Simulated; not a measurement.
# Where V_B-H2 puts its levels in the gap of BN (F-43m)

Wanted: the transition levels of a complex in BN (F-43m), from a cell of 64 host atoms with 1 B taken out and 2 H put in.

Main program and level: unnamed code; place-levels on r2SCAN runs: charge-transition levels and formation energies with image-charge correction and potential alignment at the atomic sites.

### 1. Starting point

The cell holds 65 atoms: 31 B, 32 N and 2 H. Its edges and angles: a = 7.219 Å, b = 7.219 Å, c = 7.219 Å, α = 90.0°, β = 90.0°, γ = 90.0°. It derives from BN (space group F-43m). Nearest the centre at fractional (0.500, 0.500, 0.500): H64 at 0.53 Å, H65 at 0.53 Å, N46 at 1.56 Å, N8 at 1.56 Å, N53 at 1.56 Å, N31 at 1.56 Å, B19 at 2.55 Å, B27 at 2.55 Å.

Coordinates:

```xyz
65
Lattice="7.2195 0.0000 0.0000 0.0000 0.0000 -7.2195 0.0000 7.2195 0.0000" Properties=species:S:1:pos:R:3 pbc="T T T"
B     0.0000    0.0000    0.0000
B     0.0000    1.8049   -1.8049
B     1.8049    1.8049    0.0000
B     1.8049    0.0000   -1.8049
N     0.9024    2.7073   -0.9024
N     0.9024    0.9024   -2.7073
N     2.7073    0.9024   -0.9024
N     2.7073    2.7073   -2.7073
B     0.0000    3.6097    0.0000
B     0.0000    5.4146   -1.8049
B     1.8049    5.4146    0.0000
B     1.8049    3.6097   -1.8049
N     0.9024    6.3170   -0.9024
N     0.9024    4.5122   -2.7073
N     2.7073    4.5122   -0.9024
N     2.7073    6.3170   -2.7073
B     0.0000    0.0000   -3.6097
B     0.0000    1.8049   -5.4146
B     1.8049    1.8049   -3.6097
B     1.8049    0.0000   -5.4146
N     0.9024    2.7073   -4.5122
N     0.9024    0.9024   -6.3170
N     2.7073    0.9024   -4.5122
N     2.7073    2.7073   -6.3170
B     0.0000    3.6097   -3.6097
B     0.0000    5.4146   -5.4146
B     1.8049    5.4146   -3.6097
B     1.8049    3.6097   -5.4146
N     0.9024    6.3170   -4.5122
N     0.9024    4.5122   -6.3170
N     2.7073    4.5122   -4.5122
N     2.7073    6.3170   -6.3170
B     3.6097    0.0000    0.0000
B     3.6097    1.8049   -1.8049
B     5.4146    1.8049    0.0000
B     5.4146    0.0000   -1.8049
N     4.5122    2.7073   -0.9024
N     4.5122    0.9024   -2.7073
N     6.3170    0.9024   -0.9024
N     6.3170    2.7073   -2.7073
B     3.6097    3.6097    0.0000
B     3.6097    5.4146   -1.8049
B     5.4146    5.4146    0.0000
B     5.4146    3.6097   -1.8049
N     4.5122    6.3170   -0.9024
N     4.5122    4.5122   -2.7073
N     6.3170    4.5122   -0.9024
N     6.3170    6.3170   -2.7073
B     3.6097    0.0000   -3.6097
B     3.6097    1.8049   -5.4146
B     5.4146    1.8049   -3.6097
B     5.4146    0.0000   -5.4146
N     4.5122    2.7073   -4.5122
N     4.5122    0.9024   -6.3170
N     6.3170    0.9024   -4.5122
N     6.3170    2.7073   -6.3170
B     3.6097    5.4146   -5.4146
B     5.4146    5.4146   -3.6097
B     5.4146    3.6097   -5.4146
N     4.5122    6.3170   -4.5122
N     4.5122    4.5122   -6.3170
N     6.3170    4.5122   -4.5122
N     6.3170    6.3170   -6.3170
H     3.3026    3.3026   -3.3026
H     3.3026    3.9168   -3.9168
```

The host's dielectric constants go in as inputs: 4.61 for the electrons alone, 6.79 with the ions, computed on the host (DFPT, PBEsol, on the LDA cell), and a cell off the functional's own equilibrium shifts the ionic part.

The cell's shortest repeat is 7.2 Å.

### 2. What was run first

Levels follow from differences of total energies between charge states, each relaxed by itself.

Each atom starts 0.05 Å or so off its site in a random direction: a symmetric start keeps its symmetry, and would miss off-centre moves and Jahn–Teller distortions. Forces are taken at the zone centre alone. The cell holds 1 electron more than the neutral one, with a uniform background that keeps it neutral on the whole.

The sampling was tested on the host first: at the k-points planned (1x1x1 Gamma-centred) its energy lies 0.041 eV an atom from the dense-mesh value, so the final energies take a denser sampling.

One of the inputs; charge, spin and start change from state to state.

Input file qm1.relax_smeared/input.yaml:

```yaml
crystal:
  lattice:
    - [7.21946078, 0.0, 0.0]
    - [0.0, 0.0, -7.21946078]
    - [0.0, 7.21946078, 0.0]
  atoms:
    - { symbol: B, position: [0.0, 0.0, 0.0] }
    - { symbol: B, position: [0.0, 0.25, 0.25] }
    - { symbol: B, position: [0.25, 0.0, 0.25] }
    - { symbol: B, position: [0.25, 0.25, 0.0] }
    - { symbol: "N", position: [0.125, 0.125, 0.375] }
    - { symbol: "N", position: [0.125, 0.375, 0.125] }
    - { symbol: "N", position: [0.375, 0.125, 0.125] }
    - { symbol: "N", position: [0.375, 0.375, 0.375] }
    - { symbol: B, position: [0.0, 0.0, 0.5] }
    - { symbol: B, position: [0.0, 0.25, 0.75] }
    - { symbol: B, position: [0.25, 0.0, 0.75] }
    - { symbol: B, position: [0.25, 0.25, 0.5] }
    - { symbol: "N", position: [0.125, 0.125, 0.875] }
    - { symbol: "N", position: [0.125, 0.375, 0.625] }
    - { symbol: "N", position: [0.375, 0.125, 0.625] }
    - { symbol: "N", position: [0.375, 0.375, 0.875] }
    - { symbol: B, position: [0.0, 0.5, 0.0] }
    - { symbol: B, position: [0.0, 0.75, 0.25] }
    - { symbol: B, position: [0.25, 0.5, 0.25] }
    - { symbol: B, position: [0.25, 0.75, 0.0] }
    - { symbol: "N", position: [0.125, 0.625, 0.375] }
    - { symbol: "N", position: [0.125, 0.875, 0.125] }
    - { symbol: "N", position: [0.375, 0.625, 0.125] }
    - { symbol: "N", position: [0.375, 0.875, 0.375] }
    - { symbol: B, position: [0.0, 0.5, 0.5] }
    - { symbol: B, position: [0.0, 0.75, 0.75] }
    - { symbol: B, position: [0.25, 0.5, 0.75] }
    - { symbol: B, position: [0.25, 0.75, 0.5] }
    - { symbol: "N", position: [0.125, 0.625, 0.875] }
    - { symbol: "N", position: [0.125, 0.875, 0.625] }
    - { symbol: "N", position: [0.375, 0.625, 0.625] }
    - { symbol: "N", position: [0.375, 0.875, 0.875] }
    - { symbol: B, position: [0.5, 0.0, 0.0] }
    - { symbol: B, position: [0.5, 0.25, 0.25] }
    - { symbol: B, position: [0.75, 0.0, 0.25] }
    - { symbol: B, position: [0.75, 0.25, 0.0] }
    - { symbol: "N", position: [0.625, 0.125, 0.375] }
    - { symbol: "N", position: [0.625, 0.375, 0.125] }
    - { symbol: "N", position: [0.875, 0.125, 0.125] }
    - { symbol: "N", position: [0.875, 0.375, 0.375] }
    - { symbol: B, position: [0.5, 0.0, 0.5] }
    - { symbol: B, position: [0.5, 0.25, 0.75] }
    - { symbol: B, position: [0.75, 0.0, 0.75] }
    - { symbol: B, position: [0.75, 0.25, 0.5] }
    - { symbol: "N", position: [0.625, 0.125, 0.875] }
    - { symbol: "N", position: [0.625, 0.375, 0.625] }
    - { symbol: "N", position: [0.875, 0.125, 0.625] }
    - { symbol: "N", position: [0.875, 0.375, 0.875] }
    - { symbol: B, position: [0.5, 0.5, 0.0] }
    - { symbol: B, position: [0.5, 0.75, 0.25] }
    - { symbol: B, position: [0.75, 0.5, 0.25] }
    - { symbol: B, position: [0.75, 0.75, 0.0] }
    - { symbol: "N", position: [0.625, 0.625, 0.375] }
    - { symbol: "N", position: [0.625, 0.875, 0.125] }
    - { symbol: "N", position: [0.875, 0.625, 0.125] }
    - { symbol: "N", position: [0.875, 0.875, 0.375] }
    - { symbol: B, position: [0.5, 0.75, 0.75] }
    - { symbol: B, position: [0.75, 0.5, 0.75] }
    - { symbol: B, position: [0.75, 0.75, 0.5] }
    - { symbol: "N", position: [0.625, 0.625, 0.875] }
    - { symbol: "N", position: [0.625, 0.875, 0.625] }
    - { symbol: "N", position: [0.875, 0.625, 0.625] }
    - { symbol: "N", position: [0.875, 0.875, 0.875] }
    - { symbol: H, position: [0.45746, 0.45746, 0.45746] }
    - { symbol: H, position: [0.45746, 0.54254, 0.54254] }
  host:
    repeats: [2, 2, 2]
    atoms:
      - { symbol: B, position: [0.0, 0.0, 0.0] }
      - { symbol: B, position: [0.0, 0.5, 0.5] }
      # ... 6 more atoms of the perfect host
total_charge: -1
basis:
  ecutwfc: 500
  xc_grid: 2
hamiltonian:
  xc: r2scan
kpoints:
  mp_grid: { grid: [1, 1, 1] }
scf:
  occupations: { method: fermi_dirac, width: 0.01 }
  max_iter: 80
output:
  forces: true
  charged_corrections:
    epsilon: 4.61
    static_epsilon: 6.79
    defect_position: [0.5, 0.5, 0.5]
relax:
  f_tol: 0.01
  max_steps: 80
  random_displacement: { amplitude: 0.05, seed: 847 }
checkpoint:
  write: "../qm1.relax_smeared.run"
  compress: false
  write_wavefunctions: true
  write_every: 100000
```

The run is started by

```bash
dft run input.yaml --threads 4 --pin off --max-ram 8478MiB --backend cpu --events-out ev --progress --plain --runs-dir out
```

Defect states can disperse in a cell of this size, so the energy is taken again at a 2×2×2 shifted mesh, on the relaxed structure.

The run of this state that the levels use, under r2SCAN:

Input file qm1.point/input.yaml:

```yaml
crystal:
  checkpoint: "../qm1.relax_smeared.run"
  host: checkpoint
total_charge: -1
basis:
  ecutwfc: 500
  xc_grid: 2
hamiltonian:
  xc: r2scan
kpoints:
  mp_grid: { grid: [2, 2, 2], shift: [0.5, 0.5, 0.5] }
scf:
  occupations: { method: fermi_dirac, width: 0.01 }
  max_iter: 80
output:
  forces: true
  eigenvalues: true
  charged_corrections:
    epsilon: 4.61
    static_epsilon: 6.79
    defect_position: [0.5, 0.5, 0.5]
  eigenstates: { localisation: true }
  populations: true
  band_densities: [{ bands: [v1, v1] }, { bands: [c1, c1] }]
  write_density: true
  write_potential: true
  volumetric_format: npy
  elf: true
checkpoint:
  read: "../qm1.relax_smeared.run"
  write: "../qm1.point.run"
  compress: false
  write_wavefunctions: false
  write_every: 100000
```

Relaxations under r2SCAN at the zone centre alone; times on 4 threads of Arm Neoverse V2, shared host:

| charge | moment (μB) | occupations | outcome | steps | largest displacement against the far atoms (Å) | time |
| --- | --- | --- | --- | --- | --- | --- |
| −1 | 0 | fermi-dirac | converged | 6 | 0.26 | 22 s |
| 0 | 1 | fermi-dirac | converged | 7 | 0.25 | 63 s |

Single points under r2SCAN at a 2×2×2 shifted mesh; times on 4 threads of Arm Neoverse V2, shared host:

| charge | moment (μB) | occupations | outcome | time |
| --- | --- | --- | --- | --- |
| −1 | 0 | fermi-dirac | converged | 31 s |
| 0 | 1 | fermi-dirac | converged | 91 s |

Distances (Å) from the ideal centre to the nearest atoms after relaxation with r2SCAN:

| charge | moment (μB) | 1. | 2. | 3. | 4. | 5. | 6. |
| --- | --- | --- | --- | --- | --- | --- | --- |
| −1 | 0 | H 0.72 | H 0.73 | N 1.67 | N 1.67 | N 1.69 | N 1.70 |
| 0 | 1 | H 0.73 | H 0.74 | N 1.69 | N 1.69 | N 1.70 | N 1.71 |

### 3. Placing the levels, r2SCAN

A charged cell interacts with its images and the background, and its potential has another zero than the host's. place-levels removes the first by a point-charge model, screened by the static dielectric constant since the ions have relaxed around the charge, and the second by comparing potentials at atoms far from the defect.

The host is a run of the defect-free crystal in the same cutoffs, grids and k-points, so that basis and sampling errors cancel in part in the differences. The host is run in a cell of 8 atoms on a matching mesh. Its band edges are searched through the zone by a band path, so the gap is smaller than, or equal to, that on the mesh. Chemical potentials are energies per atom of B (alpha-rhombohedral (B12)) and H (H2 molecule), run with the same functional and cutoff.

Input file levels.point.yaml:

```yaml
host:
  run: host.point.run
states: [qm1.point.run, q0_M1.point.run]
geometry_from:
  qm1.point.run: qm1.relax_smeared.run
  q0_M1.point.run: q0_M1.relax_smeared.run
chemical_potentials:
  B:
    energy: -156.553983
    dataset: "<sha256 of the dataset>"
  H:
    energy: -15.945667
    dataset: "<sha256 of the dataset>"
epsilon: 4.61
static_epsilon: 6.79
vertical:
  - { from: qm1.point.run, to: qm1.point_neutral.run }
```

The run is started by

```bash
dft place-levels levels.point.yaml -- --threads 4 --pin off --max-ram 8478MiB
```

The program printed:

```text
[... repeated set-up lines and file paths are left out, and long positions are rounded to six places ...]
(0/-1) 1.100 eV above the valence edge, 3.903 eV under the conduction edge
formation energy of charge 0: +4.856 eV with the Fermi level at the valence edge
formation energy of charge -1: +5.956 eV with the Fermi level at the valence edge
vertical -1 to 0: no energy, since no alignment is typed
  the change from vertical[0].from (qm1.point.run) to vertical[0].to (qm1.point_neutral.run): by its potential at epsilon 4.61 it stands at 0.650 0.500 0.500, with an rms radius of about 2.5 Å (1.1 1.6 1.6 Å across the planes of the cell's vectors); [...]
  edges by r2scan, gap 5.003 eV; the host is sampled to repeats of 20.42 Å
  the defect's cells are sampled to repeats of 20.42 Å, like sampling
  charge 0: +0.000 eV for its dipole among its images, +0.000 omitted
  charge -1: -17266.5138 eV with its correction of +0.506 eV, at epsilon 6.79, aligned at sites: -0.0890 eV, mean over 35 atomic sites at or beyond 3.61 Å from the defect at [0.5000, 0.5000, 0.5000], with -0.000000 for the charge's moments and without [...]
  of states[1] (q0_M1.point.run): stability_check_not_made
  of states[0] (qm1.point.run): it parts from the run at its places by a charge that spreads by about 1.6 Å along one vector (1.3 Å or more is wide), by its potential at epsilon 4.61, taken for that of held ions (one typed too small widens it), where the cell [...]
  of vertical[0].from (qm1.point.run): it parts from the run at its places by a charge that spreads by about 1.6 Å along one vector (1.3 Å or more is wide), by its potential at epsilon 4.61, taken for that of held ions (one typed too small widens it), where [...]
  of vertical[0].to (qm1.point_neutral.run): stability_check_not_made
```

The job ended after 0.18 s (4 threads of Arm Neoverse V2, shared host).

Levels between the charges placed, in eV above the valence top:

|  | gap (eV) | (0/−1) |
| --- | --- | --- |
| r2SCAN | 5.00 | 1.10 |

Corrections by state:

| charge | moment (μB) | image terms and alignment (eV) | band filling (eV) | ε used | over the lowest of its charge, as the program ranks them, band filling apart (eV) |
| --- | --- | --- | --- | --- | --- |
| 0 | 1.0 | 0.000 | - | - | 0.000 |
| −1 | 0.0 | 0.506 | - | 6.79 | 0.000 |

The charged structures listed were also run neutral, and place-levels reads from each pair, by the potential or the spins, how wide the charge is by which they differ; that can be the carrier of either run.

| charge | rms radius (Å) | spread where it is widest against the cell (Å) | wide from (Å) | reading |
| --- | --- | --- | --- | --- |
| −1 | 2.5 | 1.63 | 1.25 | wide |

The neutral runs of these pairs need not share the spin of the lowest neutral state, and very wide values only mean spread over the cell.

From the program's caveats on the states, each cut to its opening words:

- charge 0 (1 μB): flagged: stability check not made
- charge −1: it parts from the run at its places by a charge that spreads by about 1.6 Å along one vector (1.3 Å or more is wide), by its potential at epsilon 4.61, taken [...]
- charge −1: its alignment with the host at atomic sites is doubtful: the mean over the far sites moves by -0.0502 eV from their farther parts to their nearer, more than [...]

The host's formation energy from the elements is -1.320 eV per atom; it sets how far the chemical potentials can move.

Limit set by the element alone; other compounds of these elements are not counted. Chemical potentials from the elements' reference states: B 0.00 eV, N -2.64 eV, H 0.00 eV. Formation energy by charge state (B-rich; gap 5.00 eV):

| charge | at valence top (eV) | at conduction bottom (eV) | correction included (eV) |
| --- | --- | --- | --- |
| 0 | 4.86 | 4.86 | 0.00 |
| −1 | 5.96 | 0.95 | 0.51 |

```tsv
Fermi level (eV)	lowest formation energy (eV)
0.00	4.86
0.45	4.86
0.91	4.86
1.36	4.59
1.82	4.14
2.27	3.68
2.73	3.23
3.19	2.77
3.64	2.32
4.09	1.86
4.55	1.41
5.00	0.95
```

Limit set by the element alone; other compounds of these elements are not counted. Chemical potentials from the elements' reference states: N 0.00 eV, B -2.64 eV, H 0.00 eV. Formation energy by charge state (N-rich; gap 5.00 eV):

| charge | at valence top (eV) | at conduction bottom (eV) | correction included (eV) |
| --- | --- | --- | --- |
| 0 | 2.22 | 2.22 | 0.00 |
| −1 | 3.32 | -1.69 | 0.51 |

| Fermi level (eV) | lowest formation energy (eV) |
| --- | --- |
| 0.00 | 2.22 |
| 0.45 | 2.22 |
| 0.91 | 2.22 |
| 1.36 | 1.95 |
| 1.82 | 1.50 |
| 2.27 | 1.04 |
| 2.73 | 0.58 |
| 3.19 | 0.13 |
| 3.64 | -0.32 |
| 4.09 | -0.78 |
| 4.55 | -1.23 |
| 5.00 | -1.69 |

### 4. Effect of the sampling

The relaxations' own energies give the levels at their sampling, for comparison.

Input file levels.relax_mesh.yaml:

```yaml
host:
  run: host.relax.run
states: [qm1.relax_smeared.run, q0_M1.relax_smeared.run]
chemical_potentials:
  B:
    energy: -156.553983
    dataset: "<sha256 of the dataset>"
  H:
    energy: -15.945667
    dataset: "<sha256 of the dataset>"
```

The run is started by

```bash
dft place-levels levels.relax_mesh.yaml -- --threads 4 --pin off --max-ram 8478MiB
```

The program printed:

```text
(0/-1) 1.328 eV above the valence edge, 3.646 eV under the conduction edge
formation energy of charge 0: +4.496 eV with the Fermi level at the valence edge
formation energy of charge -1: +5.824 eV with the Fermi level at the valence edge
  edges by r2scan, gap 4.974 eV; the host is sampled to repeats of 7.22 Å
[... the lines on each state left out ...]
```

Wall time 0.08 s (4 threads).

Levels between neighbouring charges, in eV above the valence top:

|  | gap (eV) | (0/−1) |
| --- | --- | --- |
| the zone centre alone | 4.97 | 1.33 |
| a 2×2×2 shifted mesh | 5.00 | 1.10 |

Going from the zone centre alone to a 2×2×2 shifted mesh moves the levels that carry no band-filling term by up to 0.23 eV and formation energies against the elements by up to 0.36 eV.

### 5. Results

| Item | Value |
| --- | --- |
| gap of the host | 5.00 eV (r2SCAN) |
| level (0/minus 1) | 1.10 eV above the valence top |
| lowest of the charges placed, just above the valence top (0.02 eV) | 0 |
| lowest of the charges placed, just below the conduction bottom (0.02 eV) | −1 |
| lowest formation energy at mid-gap of the charges run, B-rich | 3.45 eV |
| lowest formation energy at mid-gap of the charges run, N-rich | 0.81 eV |

**Reading.** Of the charges placed (−1 and 0), the lowest changes at 1.10 eV (0/−1) above the valence top, in a gap of 5.00 eV. Charges above 0 and below −1 were not placed, so these runs say nothing of levels that involve them. States placed: 0 at 1 μB; −1 at 0 μB. Other spin states or structures, where not listed, weren't placed. H is taken at its element; compounds, which aren't counted here, bound the chemical potentials and would shift these formation energies. Going from the zone centre alone to a 2×2×2 shifted mesh moves the levels that carry no band-filling term by up to 0.23 eV and formation energies against the elements by up to 0.36 eV. The program doubts the alignment of potentials for at least one state, a sign that the cell is small. What this leaves open: the images are only 7.2 Å apart; r2SCAN makes the gap too small and tends to spread out bound carriers; where a gas molecule sets a chemical potential or the host's formation energy, its binding is uncorrected; force components of up to 0.19 eV/Å remain in a run at the final settings.

[Logs are printed without paths, hosts, clocks, repeated set-up lines and the standing remarks that a program may print on its own settings, such as how far it seeks lower states.]

[Hosts, paths, dates, database ids (printed as entryN), source tags and the programs' standing remarks are cut or masked in the printed files.]

[Where a table of states has a column of steps, it counts the stored structures, which are thinned; the runs took as many ionic steps or more.]

[A defect's name tells the site on which it was built; relaxed atoms can leave that site.]

[For some hosts the program warned that the k-mesh of the response run may be too coarse for force constants and the static dielectric constant; such warnings are not shown here.]
